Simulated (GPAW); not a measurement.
# Near-edge structure at the Mo L₃ edge of LiMoO2 (R-3m), part 2 of 3

How does the Mo L₃ edge of LiMoO2 (R-3m) move when the bonds are compressed or stretched?

GPAW 26.7.0; X-ray absorption from dipole matrix elements to empty bands, plane-wave PAW LDA.

So far. Step 2 (The field without a hole): The mesh shows no gap, so the system is treated as a metal and the core electron is put at the Fermi level (neutral cell).

## 4. Spectrum with XCH, Mo atom 1

The holes are 5.5 Å apart. In GPAW the data set carries the hole's charge, so charge=0 means a charged cell and charge=-1 a neutral one. The excited electron is kept in the cell, where it fills the lowest empty states and screens the hole. After the field has converged, empty bands are computed with the density fixed and the dipole matrix elements are summed.

The absorber has 6 O at 2.12 Å (distorted octahedral, site symmetry -3m).

xas.py

```python
import numpy as np
from ase import Atoms
from ase.parallel import parprint, paropen
from gpaw import GPAW, PW, FermiDirac, Mixer, MixerDif, setup_paths
from gpaw.test import gen
setup_paths.insert(0, '.')
gen('Mo', name='fch2p', xcname='LDA', corehole=(2, 1, 1), write_xml=True)
from gpaw.mpi import world
world.barrier()

atoms = Atoms('Mo4O8Li4',
    cell=[[5.53854032, 0, 0],
     [2.76927016, -4.79651661, 0],
     [2.76927016, 1.59883887, -5.34983415]],
    scaled_positions=[[0, 0, 0],
     [0, 0.5, 0],
     [0.5, 0, 0],
     [0.5, 0.5, 0],
     [0.50721358, 0.24639321, 0.73917963],
     [0.50721358, 0.74639321, 0.73917963],
     [0.00721358, 0.24639321, 0.73917963],
     [0.00721358, 0.74639321, 0.73917963],
     [0.49278642, 0.75360679, 0.26082037],
     [0.49278642, 0.25360679, 0.26082037],
     [0.99278642, 0.75360679, 0.26082037],
     [0.99278642, 0.25360679, 0.26082037],
     [0, 0.5, 0.5],
     [0, 0, 0.5],
     [0.5, 0.5, 0.5],
     [0.5, 0, 0.5]],
    pbc=True)
atoms.calc = calc = GPAW(legacy_gpaw=True, mode=PW(500), xc='LDA', setups={0: 'fch2p'},
    kpts={'size': (5, 5, 5), 'gamma': True}, occupations=FermiDirac(0.1),
    charge=-1, mixer=Mixer(0.1, 5, 50), maxiter=150,
    convergence={'density': 0.0001}, txt='scf.txt')
energy = atoms.get_potential_energy() + calc.get_reference_energy()
ef = calc.get_fermi_level()
out = dict(energy=energy, fermi=ef, forces=atoms.get_forces().tolist())
parprint(f'all-electron energy {energy:.4f} eV, Fermi level {ef:.4f} eV')
ev = np.array([[calc.get_eigenvalues(k, s) for k in range(len(calc.get_ibz_k_points()))] for s in range(calc.get_number_of_spins())])
out['homo'], out['lumo'], out['counts'] = ev[ev < ef].max(), ev[ev > ef].min(), sorted(set((ev < ef).sum((0, 2)).tolist()))
out['filled'] = (ev[:, 0] < ef).sum(1).tolist()

from ase.units import Ha
from gpaw.xas import dipole_matrix_elements
nb = int(calc.get_number_of_electrons() / 2) + 108
top, nb = nb, nb + 8 + nb // 12
nscf = calc.fixed_density(kpts={'size': (5, 5, 5), 'gamma': True}, nbands=nb,
    convergence={'bands': top, 'eigenstates': 1e-5}, maxiter=60, txt='nscf.txt')
cell = atoms.cell.array
ops = [cell.T @ U.T @ np.linalg.inv(cell.T) for U in nscf.wfs.kd.symmetry.op_scc]
E = np.arange(-6, 34, 0.1)
fwhm = np.interp(E, [4, 25], [1.78, 3.5])
Y, X, zero, highest = 0, 0, 1e9, 1e9
for spin in range(nscf.get_number_of_spins()):
    wfs = nscf.wfs
    A = dipole_matrix_elements(wfs.setups[0])
    eps = np.zeros((wfs.kd.nibzkpts, nb))
    d = np.zeros((3, A.shape[1], wfs.kd.nibzkpts, nb), complex)
    for kpt in wfs.kpt_u:
        if kpt.s == spin and 0 in kpt.P_ani:
            eps[kpt.k] = kpt.eps_n * Ha
            d[:, :, kpt.k] = (kpt.weight * wfs.nspins / 2) ** 0.5 * np.inner(A, kpt.P_ani[0])
    world.sum(eps)
    world.sum(d)
    T = np.einsum('amkn,bmkn->abkn', d, d.conj()).real
    T = sum(np.einsum('ai,ijkn,bj->abkn', R, T, R) for R in ops) / len(ops)
    empty = eps > ef
    zero, highest = min(zero, eps[empty].min()), min(highest, eps[:, top - 1].min())
    lines = [(eps, T, empty)] if spin == 0 else lines + [(eps, T, empty)]
for eps, T, empty in lines:
    f = np.einsum('aakn->akn', T).reshape(3, -1)
    x = eps.ravel() - zero
    w = np.interp(x, E, fwhm) / 2.35482
    g = np.exp(-0.5 * ((E[:, None] - x) / w) ** 2) / (w * (2 * np.pi) ** 0.5)
    Y = Y + (f * empty.ravel()) @ g.T
    X = X + (f * ~empty.ravel()) @ g.T
out.update(E=E.round(2).tolist(), xas=Y.tolist(), xes=X.tolist(), zero=zero, valid=highest - zero, nk=len(eps), nb=nb)
for i in range(0, len(E), 10):
    parprint(f'{E[i]:7.2f}', *(f'{v:10.3e}' for v in Y[:, i]))
import json
with paropen('out.json', 'w') as f:
    json.dump(out, f)
```

Run with:

```console
OMP_NUM_THREADS=1 mpirun -n 2 gpaw python xas.py
```

Numbers of over 12 decimals in the logs are rounded to 6 here.

Output:

```text
Input parameters:
  charge: -1
  convergence: {density: 0.0001}
  kpts: {gamma: True,
         size: (5, 5, 5)}
  maxiter: 150
  mixer: {backend: pulay,
          beta: 0.1,
          method: separate,
          nmaxold: 5,
          weight: 50}
  mode: {ecut: 500.0,
         name: pw}
  occupations: {fixmagmom: False,
                name: fermi-dirac,
                width: 0.1}
  setups: {0: fch2p}

Initialize ...

[... PAW data sets ...]

Reference energy: -454547.023940  # eV

Spin-paired calculation

[... convergence settings ...]
Symmetries present (total): 4
  [... symmetry matrices ...]

125 k-points: 5 x 5 x 5 Monkhorst-Pack grid
39 k-points in the irreducible part of the Brillouin zone
       k-points in crystal coordinates                weights
   0:     0.00000000    0.00000000    0.00000000          1/125
   1:     0.00000000    0.00000000    0.20000000          2/125
   2:     0.00000000    0.00000000    0.40000000          2/125
   3:     0.00000000    0.20000000   -0.40000000          2/125
   4:     0.00000000    0.20000000   -0.20000000          2/125
   5:     0.00000000    0.20000000    0.00000000          2/125
   6:     0.00000000    0.20000000    0.20000000          2/125
   7:     0.00000000    0.20000000    0.40000000          2/125
   8:     0.00000000    0.40000000   -0.40000000          2/125
   9:     0.00000000    0.40000000   -0.20000000          2/125
          ...
  38:     0.40000000    0.40000000    0.40000000          4/125

Wave functions: Plane wave expansion
  Cutoff energy: 500.000 eV
  Number of coefficients (min, max): 3592, 3626
  Pulay-stress correction: 0.000000 eV/Ang^3 (de/decut=0.000000)
  Using FFTW library
  Wavefunction extrapolation:
    Improved wavefunction reuse through dual PAW basis

Occupation numbers: Fermi-Dirac:
  width: 0.1000  # eV

Eigensolver
   Davidson(niter=2)

Densities:
  Coarse grid: 35*35*35 grid
  Fine grid: 70*70*70 grid
  Total Charge: 0.000000

Density mixing:
  Method: separate
  Backend: pulay
  Linear mixing parameter: 0.1
  old densities: 5
  Width of damping distribution: 1.1
  Damping of long wavelength oscillations: 50

[... Hamiltonian set-up ...]
Number of atoms: 16
Number of atomic orbitals: 100
Number of bands in calculation: 70
Number of valence electrons: 109
Bands to converge: occupied

... initialized

Initializing position-dependent things.

Density initialized from atomic densities
Creating initial wave functions:
  70 bands from LCAO basis set

         Mo     Mo

           Mo     Mo
             Li    OLi   O
                     O     O
               Li     Li

                  O      O

Atomic positions and initial magnetic moments

Positions:
   0 Mo     0.000000    0.000000    0.000000    ( 0.0000,  0.0000,  0.0000)
   1 Mo     1.384635   -2.398258    0.000000    ( 0.0000,  0.0000,  0.0000)
   2 Mo     2.769270    0.000000    0.000000    ( 0.0000,  0.0000,  0.0000)
   3 Mo     4.153905   -2.398258    0.000000    ( 0.0000,  0.0000,  0.0000)
   4 O      5.538540   -0.000000   -3.954488    ( 0.0000,  0.0000,  0.0000)
   5 O      6.923175   -2.398258   -3.954488    ( 0.0000,  0.0000,  0.0000)
   6 O      2.769270   -0.000000   -3.954488    ( 0.0000,  0.0000,  0.0000)
[...]
13 Li     1.384635    0.799419   -2.674917    ( 0.0000,  0.0000,  0.0000)
  14 Li     5.538540   -1.598839   -2.674917    ( 0.0000,  0.0000,  0.0000)
  15 Li     4.153905    0.799419   -2.674917    ( 0.0000,  0.0000,  0.0000)

Unit cell:
           periodic     x           y           z      points  spacing
  1. axis:    yes    5.538540    0.000000    0.000000    35     0.1176
  2. axis:    yes    2.769270   -4.796517    0.000000    35     0.1313
  3. axis:    yes    2.769270    1.598839   -5.349834    35     0.1529

  Lengths:   5.538540   5.538540   6.232645
  Angles:   90.000000  63.620352  60.000000

Effective grid spacing dv^(1/3) = 0.1491

iter:   1  -159.577619
iter:   2  -148.497654   -0.55  -1.03
iter:   3  -142.811272   -0.56  -1.18
iter:   4  -142.503009   -1.40  -1.41
iter:   5  -142.177696   -1.67  -1.49
iter:   6  -142.128194   -2.48  -2.00
iter:   7  -142.150496c  -2.40  -2.17
iter:   8  -142.093287   -3.07  -2.23
iter:   9  -142.095409   -3.55  -3.08
iter:  10  -142.092914c  -4.17  -2.94
iter:  11  -142.092887c  -5.67  -3.85
iter:  12  -142.092848c  -6.47  -3.91
iter:  13  -142.092856c  -6.57  -4.12c
iter:  14  -142.092847c  -7.17  -4.29c
iter:  15  -142.092843c  -7.68c -4.58c

Converged after 15 iterations.

Dipole moment: (-0.000000, 0.000000, 0.000000) |e|*Ang

Energy contributions relative to reference atoms: (reference = -454547.023940)

Kinetic:        +14.335531
Potential:      -32.604723
External:        +0.000000
XC:            -121.779856
Entropy (-ST):   -0.144586
Local:           -1.971502
SIC:             +0.000000
--------------------------
Free energy:   -142.165135
Extrapolated:  -142.092843

Showing only first 2 kpts
 Kpt  Band  Eigenvalues  Occupancy
  0    52      8.64226    1.99937
  0    53      8.64284    1.99937
  0    54     11.46421    0.00000
  0    55     11.55635    0.00000

  1    52      8.65417    1.99929
  1    53      8.65477    1.99929
  1    54     11.47472    0.00000
[...]
Fermi level: 9.44850

No gap
No difference between direct/indirect transitions

Forces in eV/Ang:
  0 Mo    0.00000    0.00000    0.00000
  1 Mo    0.00000    0.00000    0.00000
  2 Mo    0.00000    0.00000    0.00000
  3 Mo   -0.00000    0.00000    0.00000
  4 O     0.00000    0.00010   -0.86836
  5 O     0.03159    0.01872   -0.93448
  6 O     0.00000   -0.03662   -0.93328
[...]
13 Li    0.00000    0.00000    0.00000
 14 Li    0.00000    0.00000    0.00000
 15 Li    0.00000    0.00000    0.00000
Scalar-relativistic atomic LDA calculation for Mo (Molybdenum, Z=42)
Core hole in 2p state (2p occupation: 5.0)
750 radial gridpoints.
|------------------------------------------------|
|------------------------------------------------|
[... the atom generator's iteration count ...]

Energy contributions:
-------------------------
Kinetic:    +4069.939511
XC:          -114.986786
Potential:  -7904.251192
-------------------------
Total:      -3949.298467

state      eigenvalue         ekin         rmax
-----------------------------------------------
1s^2.0 :  -732.879458   922.442030        0.023
2s^2.0 :  -106.290244   189.651213        0.129
2p^5.0 :   -95.939490   182.814278        0.103
3s^2.0 :   -18.826083    51.152366        0.379
3p^6.0 :   -15.320829    47.719753        0.370
3d^10.0:    -9.563838    43.120998        0.311
4s^2.0 :    -2.902441    12.067156        0.960
4p^6.0 :    -1.920775     9.911429        1.029
4d^5.0 :    -0.535218     5.316639        1.263
5s^1.0 :    -0.422161     1.662325        2.644
5p^0.0 :    -0.258040     1.062298        3.253
-----------------------------------------------
(units: Bohr and Hartree)

Generating PAW setup
Kinetic energy of the core from tauc = 4036.610472
Cutoffs:
rc(s)=2.340
rc(p)=2.450
rc(d)=2.450
rc(vbar)=2.340
rc(comp)=2.270
rc(nct)=2.450

Kinetic energy of the core states: 3958.091103
Charge: 1.0
Core electrons: 27.0
Valence electrons: 14.0
Pseudo-core charge: 0.000160
Shape function alpha=1.941
Pseudo-electron charge 6.140063
state    eigenvalue         norm
--------------------------------
4s(2) :    -2.902441     0.422814
5s(1) :    -0.422161     0.980556
4p(6) :    -1.920775     0.275464
5p(0) :    -0.258040     0.974464
4d(5) :    -0.535218     0.532187
*d    :     0.464782
--------------------------------

Diagonalizing with gridspacing h=0.050

state   all-electron     PAW
-------------------------------
4s:      -2.902441    -2.903099
4p:      -1.920775    -1.922004
4d:      -0.535218    -0.537058
*f:                   -0.026104
-------------------------------
<dir> UserWarning: Initial realspace grid (30,30,35) inconsistent with symmetries.
  warnings.warn(
<dir> UserWarning: Using symmetrized grid: (35,35,35).

  warnings.warn('Using symmetrized grid: ({},{},{}).\n'.format(*N_c))
<dir> UserWarning: Initial realspace grid (30,30,35) inconsistent with symmetries.
  warnings.warn(
<dir> UserWarning: Using symmetrized grid: (35,35,35).

  warnings.warn('Using symmetrized grid: ({},{},{}).\n'.format(*N_c))
all-electron energy -454689.1168 eV, Fermi level 9.4485 eV
[...]
31.00  7.444e-06  7.444e-06  8.296e-06
  32.00  6.686e-06  6.686e-06  7.239e-06
  33.00  6.313e-06  6.313e-06  6.754e-06
```

It took 9.2 min on 2 MPI ranks of Arm Neoverse V2, shared host; peak memory 0.79 GiB; 18 min of CPU time.

The Mo L₃ spectrum, Mo atom 1, excited-electron core hole (neutral cell) (energy from the lowest empty level; intensity scaled to a mean of 1 over the first 20 eV; polarised curves are means over the symmetry-equivalent atoms):

```csv
E (eV),isotropic,ε ⊥ c,ε ∥ c
-2.0,0.00,0.00,0.00
-1.4,0.01,0.01,0.01
-0.8,0.09,0.09,0.08
-0.2,0.41,0.42,0.39
0.4,1.44,1.43,1.45
1.0,3.68,3.53,3.98
1.6,6.22,5.84,6.98
2.2,6.52,6.10,7.36
2.8,4.19,3.94,4.68
3.4,1.75,1.67,1.92
4.0,0.55,0.54,0.59
4.6,0.17,0.17,0.16
5.2,0.10,0.12,0.07
5.8,0.13,0.16,0.07
6.4,0.17,0.21,0.09
7.0,0.20,0.25,0.10
7.6,0.21,0.26,0.10
8.2,0.22,0.27,0.11
8.8,0.24,0.29,0.14
9.4,0.26,0.30,0.17
10.0,0.27,0.31,0.18
10.6,0.27,0.31,0.19
11.2,0.28,0.30,0.23
11.8,0.31,0.32,0.29
12.4,0.36,0.36,0.37
13.0,0.44,0.44,0.42
13.6,0.51,0.54,0.44
14.2,0.56,0.62,0.44
14.8,0.58,0.67,0.42
15.4,0.58,0.66,0.40
16.0,0.53,0.61,0.37
16.6,0.46,0.52,0.34
17.2,0.40,0.44,0.32
17.8,0.36,0.38,0.32
18.4,0.35,0.35,0.35
19.0,0.36,0.35,0.40
19.6,0.39,0.36,0.45
20.2,0.41,0.38,0.49
20.8,0.43,0.40,0.50
21.4,0.44,0.41,0.50
22.0,0.44,0.43,0.47
22.6,0.44,0.44,0.44
23.2,0.45,0.47,0.41
23.8,0.46,0.49,0.41
24.4,0.48,0.51,0.42
25.0,0.50,0.52,0.46
25.6,0.53,0.54,0.50
26.2,0.55,0.56,0.54
26.8,0.58,0.58,0.58
27.4,0.61,0.60,0.61
28.0,0.62,0.62,0.64
28.6,0.63,0.62,0.65
29.2,0.62,0.60,0.66
29.8,0.60,0.58,0.64
30.4,0.56,0.54,0.61
31.0,0.53,0.51,0.56
31.6,0.49,0.47,0.52
```

Main maxima below 30 eV (height): 2.0 eV (6.78), 15.0 eV (0.59) and 28.6 eV (0.63). At an L edge the dipole rule selects empty d (and weakly s) states on the absorber, and the strong line at the onset measures the empty part of its d band.

The energy difference (zero at 2546 eV) isn't read as a photon energy: for so heavy an absorber the terms left out (core spin–orbit splitting, the hole's spin, the functional's error) amount to tens of eV or more.

## 5. Reference energy of the supercell

The cell changes for the next run, so it gets a reference energy of its own.

The cell differs from the one that the last finished run ended in (a 5.539 → 5.483 Å, b 5.539 → 5.483 Å, c 6.233 → 6.170 Å).

scf.py

```python
import numpy as np
from ase import Atoms
from ase.parallel import parprint, paropen
from gpaw import GPAW, PW, FermiDirac, Mixer, MixerDif, setup_paths
from gpaw.test import gen
setup_paths.insert(0, '.')
gen('Mo', name='nch2p', xcname='LDA', corehole=(2, 1, 0), write_xml=True)
from gpaw.mpi import world
world.barrier()

atoms = Atoms('Mo4O8Li4',
    cell=[[5.48259164, 0, 0],
     [2.74129582, -4.74806364, 0],
     [2.74129582, 1.58268788, -5.29579173]],
    scaled_positions=[[0, 0, 0],
     [0, 0.5, 0],
     [0.5, 0, 0],
     [0.5, 0.5, 0],
     [0.50721358, 0.24639321, 0.73917963],
     [0.50721358, 0.74639321, 0.73917963],
     [0.00721358, 0.24639321, 0.73917963],
     [0.00721358, 0.74639321, 0.73917963],
     [0.49278642, 0.75360679, 0.26082037],
     [0.49278642, 0.25360679, 0.26082037],
     [0.99278642, 0.75360679, 0.26082037],
     [0.99278642, 0.25360679, 0.26082037],
     [0, 0.5, 0.5],
     [0, 0, 0.5],
     [0.5, 0.5, 0.5],
     [0.5, 0, 0.5]],
    pbc=True)
atoms.calc = calc = GPAW(legacy_gpaw=True, mode=PW(500), xc='LDA', setups={0: 'nch2p'},
    kpts={'size': (5, 5, 5), 'gamma': True}, occupations=FermiDirac(0.1),
    charge=0, mixer=Mixer(0.1, 5, 50), maxiter=150,
    convergence={'density': 0.0001}, txt='scf.txt')
energy = atoms.get_potential_energy() + calc.get_reference_energy()
ef = calc.get_fermi_level()
out = dict(energy=energy, fermi=ef, forces=atoms.get_forces().tolist())
parprint(f'all-electron energy {energy:.4f} eV, Fermi level {ef:.4f} eV')
ev = np.array([[calc.get_eigenvalues(k, s) for k in range(len(calc.get_ibz_k_points()))] for s in range(calc.get_number_of_spins())])
out['homo'], out['lumo'], out['counts'] = ev[ev < ef].max(), ev[ev > ef].min(), sorted(set((ev < ef).sum((0, 2)).tolist()))
out['filled'] = (ev[:, 0] < ef).sum(1).tolist()
import json
with paropen('out.json', 'w') as f:
    json.dump(out, f)
```

Run with:

```console
OMP_NUM_THREADS=1 mpirun -n 2 gpaw python scf.py
```

Output:

```text
Input parameters:
  convergence: {density: 0.0001}
  kpts: {gamma: True,
         size: (5, 5, 5)}
  maxiter: 150
  mixer: {backend: pulay,
          beta: 0.1,
          method: separate,
          nmaxold: 5,
          weight: 50}
  mode: {ecut: 500.0,
         name: pw}
  occupations: {fixmagmom: False,
                name: fermi-dirac,
                width: 0.1}
  setups: {0: nch2p}

Initialize ...

[...]
<dir> UserWarning: Initial realspace grid (30,30,32) inconsistent with symmetries.
  warnings.warn(
<dir> UserWarning: Using symmetrized grid: (32,32,32).

  warnings.warn('Using symmetrized grid: ({},{},{}).\n'.format(*N_c))
<dir> UserWarning: Initial realspace grid (30,30,32) inconsistent with symmetries.
  warnings.warn(
<dir> UserWarning: Using symmetrized grid: (32,32,32).

  warnings.warn('Using symmetrized grid: ({},{},{}).\n'.format(*N_c))
all-electron energy -457235.5409 eV, Fermi level 10.0646 eV
[key lines of the parts left out:]
Converged after 17 iterations.
Dipole moment: (0.000000, 0.000000, 0.000000) |e|*Ang
Free energy:   -134.656173
Fermi level: 10.06459
```

The job ended after 2.2 min (2 MPI ranks; peak memory 0.42 GiB; 4.5 min of CPU time).

Reference energy: -457235.541 eV with the cores included.

## 6. Spectrum with XCH, Mo atom 1

Shorter bonds are expected to push antibonding states and scattering resonances up, and longer ones down; the cell is scaled to test that.

Changed against the first core-hole run: volume scale from 1 to 0.97.

Changes to xas.py since step 4:

```diff
@@ -11,5 +11,5 @@
 atoms = Atoms('Mo4O8Li4',
-    cell=[[5.53854032, 0, 0],
-     [2.76927016, -4.79651661, 0],
-     [2.76927016, 1.59883887, -5.34983415]],
+    cell=[[5.48259164, 0, 0],
+     [2.74129582, -4.74806364, 0],
+     [2.74129582, 1.58268788, -5.29579173]],
     scaled_positions=[[0, 0, 0],
@@ -45,3 +45,3 @@
 from gpaw.xas import dipole_matrix_elements
-nb = int(calc.get_number_of_electrons() / 2) + 108
+nb = int(calc.get_number_of_electrons() / 2) + 105
 top, nb = nb, nb + 8 + nb // 12
```

Run with:

```console
OMP_NUM_THREADS=1 mpirun -n 2 gpaw python xas.py
```

Output:

```text
Input parameters:
  charge: -1
  convergence: {density: 0.0001}
  kpts: {gamma: True,
         size: (5, 5, 5)}
  maxiter: 150
  mixer: {backend: pulay,
          beta: 0.1,
          method: separate,
          nmaxold: 5,
          weight: 50}
  mode: {ecut: 500.0,
         name: pw}
  occupations: {fixmagmom: False,
                name: fermi-dirac,
                width: 0.1}
  setups: {0: fch2p}

Initialize ...

[...]
warnings.warn('Using symmetrized grid: ({},{},{}).\n'.format(*N_c))
<dir> UserWarning: Initial realspace grid (30,30,32) inconsistent with symmetries.
  warnings.warn(
<dir> UserWarning: Using symmetrized grid: (32,32,32).

  warnings.warn('Using symmetrized grid: ({},{},{}).\n'.format(*N_c))
all-electron energy -454689.3247 eV, Fermi level 9.8971 eV
[...]
32.00  6.947e-06  6.947e-06  7.647e-06
  33.00  6.312e-06  6.312e-06  6.725e-06
[key lines of the parts left out:]
Converged after 15 iterations.
Dipole moment: (0.000000, 0.000000, 0.000000) |e|*Ang
Free energy:   -142.370543
Fermi level: 9.89708
```

Run time: 6 min. Hardware: 2 MPI ranks; peak memory 0.74 GiB.

```csv
E (eV),first run,this run
-2.0,0.00,0.00
-1.0,0.05,0.04
0.0,0.64,0.53
1.0,3.68,3.19
2.0,6.78,6.69
3.0,3.27,3.77
4.0,0.55,0.73
5.0,0.11,0.12
6.0,0.14,0.13
7.0,0.20,0.19
8.0,0.21,0.21
9.0,0.25,0.24
10.0,0.27,0.27
11.0,0.27,0.27
12.0,0.32,0.30
13.0,0.44,0.39
14.0,0.54,0.50
15.0,0.59,0.58
16.0,0.53,0.57
17.0,0.42,0.47
18.0,0.35,0.37
19.0,0.36,0.36
20.0,0.41,0.39
21.0,0.44,0.43
22.0,0.44,0.44
23.0,0.45,0.43
24.0,0.47,0.44
25.0,0.50,0.47
26.0,0.55,0.51
27.0,0.59,0.56
28.0,0.62,0.60
29.0,0.62,0.62
30.0,0.59,0.60
31.0,0.53,0.55
32.0,0.47,0.49
```

Against the first run the r.m.s. difference is 9 %. The highest intensity below 24 eV stays at 2.0 eV.

The photon energy of the zero moves by -0.05 eV.

[end of part 2 of 3]

[Banner, clock and machine lines of the logs are left out without a mark of their own.]

[Logs are printed without paths, hosts, clocks, repeated set-up lines and the standing remarks that a program may print on its own settings, such as how far it seeks lower states.]

[Hosts, paths, dates, database ids (printed as entryN), source tags and the programs' standing remarks are cut or masked in the printed files.]

[Lists of maxima count a maximum above −3 eV only where it reaches 4 % of the highest in the window and stands out from its surroundings by 2 % of it (1.5 % where it reaches 55 %); shoulders and weaker maxima are passed over, and of the rest the first, up to two pre-edge ones and the few strongest are named.]
